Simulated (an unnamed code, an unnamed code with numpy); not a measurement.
# CuCl: photoexcited carriers and the lattice, part 3 of 3

Aim: how do the phonons, stress and gap of CuCl respond when electrons are lifted over the gap? The cell was relaxed beforehand at this level; its volume lies 9.6 % under that of the starting entry.

unnamed code; DFT LDA, scalar-relativistic, plane waves, PAW.

So far. Step 3 (Ground state, excited electrons 0 e/cell): At this level the gap is 0.63 eV on the k-mesh of the self-consistent run, which can miss the band edges. Step 4 (Phonons, excited electrons 0 e/cell): On this path the spectrum ends at 286 cm⁻¹ (at L). No branch goes imaginary on this path. The relaxed cell has a = 5.208 Å (conventional setting).

**9. Self-consistent run, excited carriers**

Contents of input.yaml:

```yaml
crystal:
  lattice:
    - [1.84125991, 1.0630517414, 3.0065193945]
    - [-1.84125991, 1.0630517414, 3.0065193945]
    - [0.0, -2.1261039727, 3.0065192212]
  atoms:
    - { symbol: Cu, position: [0.9914899884, 0.9914899884, 0.9914899884] }
    - { symbol: Cl, position: [0.2415100116, 0.2415100116, 0.2415100116] }
kpoints:
  mp_grid: { grid: [12, 12, 12] }
hamiltonian:
  xc: lda
scf:
  occupations: { method: fermi_dirac, width: 0.1, conduction_electrons: 0.2 }
  n_extra_bands: 8
output:
  forces: true
  stress: true
  eigenvalues: true
  populations: true
```

On the command line:

```bash
dft run input.yaml --threads 4 --pin off --max-ram 8192MiB --backend cpu --events-out ev --progress --plain --runs-dir out
```

Numbers of over 12 decimals in the logs are rounded to 6 here.

Log:

```text
[...]
Crystal: 2 atoms, lattice volume = 35.309 Å³
Basis set: ecut = 420 eV, 701 PW (Γ)
Bands: 22, of which v1, the nominal top of the filled ones, is band 13 counted from 1 (12 counted from 0)
Symmetry: 6 space group operations
[...]
k-points: 189 of 1728 (time reversal used)
[...]
k-point 1: bands = [... 9 lower, 6.1600, 7.9438, 8.1778, 8.1779, 9.5569, 14.9048, 15.1728, 15.1739, ... 5 higher]
  k-point 2: bands = [... 9 lower, 6.1508, 7.4860, 8.0496, 8.0496, 10.2668, 14.6308, 15.4301, 15.4309, ... 5 higher]
  k-point 188: bands = [... 9 lower, 6.2459, 6.3185, 7.4701, 7.4701, 11.4503, 15.5411, 15.5411, 15.7286, ... 5 higher]
--- Löwdin populations: 2 sites ---
  site symbol       q [e]
     0     Cu     18.4262
     1     Cl      7.3879
  spilling = 0.007150 (of n_electrons = 26.000000)
[key lines of the parts left out:]
SCF converged after 9 iterations
Free energy (F): -7600.100700 eV
Fermi energy:    9.607453 (holes 7.969295, electrons 11.245611) eV
P = ⅓ Tr σ = 3.1200 GPa (31.200 kbar)
```

The job ended after 4.3 s (4 threads of Arm Neoverse V2, shared host; peak memory 0.43 GiB).

**10. Phonons, excited electrons 0.2 e/cell**

input.yaml, the sections that differ from step 9:

```yaml
output:
  eigenvalues: true
phonons:
  method: fd
  supercell: [2, 2, 2]
  temperatures: { t_max: 1000, t_step: 50 }
  qpath:
    path:
      - [[0.0, 0.0, 0.0], [0.5, 0.49997278, -2.722e-05], [0.62499319, 0.62495917, 0.24996598]]
      - [[0.74997959, 0.37493876, 0.37495917], [0.0, 0.0, 0.0], [0.49998639, 0.49995917, 0.49997278], [0.74998639, 0.49994556, 0.24995917], [0.5, 0.49997278, -2.722e-05]]
    npoints: 10
# crystal, kpoints, hamiltonian, scf: as in step 9
```

Log:

```text
[...]
Crystal: 2 atoms, lattice volume = 35.309 Å³
Basis set: ecut = 420 eV, 701 PW (Γ)
Bands: 22, of which v1, the nominal top of the filled ones, is band 13 counted from 1 (12 counted from 0)
Symmetry: 6 space group operations
k-points: 189 of 1728 (time reversal used)
[...]
k-point 31: bands = [... 9 lower, -60.5056, -60.5056, -60.5056, -60.5056, -60.5056, -60.5052, -60.5052, -60.5051, ... 159 higher]
[...]
ASR residual: 3.043e-5 → 0.000e0 eV/Å²; symmetrization residual: 9.425e-5 eV/Å²
  largest component of a force at the reference: 2.3e-4 eV/Å
  ASR residual per site (eV/Å²): 3.04e-5 5.85e-7
  Γ frequencies (cm⁻¹): 0.00 0.00 0.00 224.80 224.89 224.89
[...]
[key lines of the parts left out:]
SCF converged after 2 iterations
Free energy (F): -60800.805604 eV
Fermi energy:    9.607466 (holes 7.969322, electrons 11.245610) eV
```

Elapsed: 5 min, on 4 threads; peak memory 3.4 GiB.

**11. The series**

This step: DFT LDA, scalar-relativistic, plane waves, PAW (unnamed code with numpy post-processing).

At the cell of the ground state; adiabatic phonons, no LO-TO term. Series, by row:

```
x electrons a cell held in the conduction bands (e/cell)  carriers (cm^-3)  pressure change (GPa)  gap between the band sets (eV)  Fermi level - valence top (eV)  largest force component (eV/Å)  highest Γ mode (cm⁻¹)  lowest optical Γ mode (cm⁻¹)  lowest mode off Γ (cm⁻¹)
                                                       0                 0                  0.005                          0.6326                               -                         1.00e-4                    190                         189.9                      36.4
                                                    0.02           5.66e20                  0.266                          0.6628                               -                         1.00e-4                    195                         194.9                      37.4
                                                    0.08           2.27e21                  1.178                          0.7565                               -                         1.00e-4                  207.1                           207                      38.6
                                                     0.2           5.66e21                   3.12                          0.9418                               -                         2.00e-4                  224.9                         224.8                      36.8
```

The frequency by x electrons a cell held in the conduction bands:

```
x electrons a cell held in the conduction bands (e/cell)  highest Γ mode (cm⁻¹)  lowest optical Γ mode (cm⁻¹)  lowest mode off Γ (cm⁻¹)
                                                  0.0000                    190                           190                      36.4
                                                  0.0200                    195                           195                      37.4
                                                  0.0800                    207                           207                      38.6
                                                  0.2000                    225                           225                      36.8
```

**12. Results**

- x electrons a cell held in the conduction bands (e/cell), first and last: 0 and 0.2
- carriers (cm^-3), first and last: 0 and 5.66e21
- pressure change (GPa), first and last: 0.005 and 3.12
- gap between the band sets (eV), first and last: 0.6326 and 0.9418
- largest force component (eV/Å), first and last: 1.00e-4 and 2.00e-4
- highest Γ mode (cm⁻¹), first and last: 190 and 224.9
- lowest optical Γ mode (cm⁻¹), first and last: 189.9 and 224.8
- lowest mode off Γ (cm⁻¹), first and last: 36.4 and 36.8

In words: With 0.2 excited electrons a cell the highest zone-centre frequency rises by 18.4 %. The highest zone-centre frequency goes from 190 to 225 cm⁻¹ at the last point. The lowest frequency off the zone centre on the q-mesh stays near 36 cm⁻¹. At the last point the carriers raise the mean pressure on the clamped cell by 3.1 GPa. Frequencies are ranked by size, not followed by pattern, so where modes cross a single mode can soften far more than these figures show. The ions stay at their ground-state places. The gap column is the Kohn–Sham value and leaves out the change in screened exchange among the carriers. Electrons and holes keep separate Fermi levels, as after a light pulse and before recombination. If the crystal is layered, the relaxed spacing and all that follows from it lack the dispersion forces that bind the layers. The relaxation ended in space group F-43m.

[Launcher and loader lines and one remark on files are left out of these logs.]

[Logs are printed without paths, hosts, clocks, repeated set-up lines and the standing remarks that a program may print on its own settings, such as how far it seeks lower states.]

[Hosts, paths, dates, database ids (printed as entryN), source tags and the programs' standing remarks are cut or masked in the printed files.]
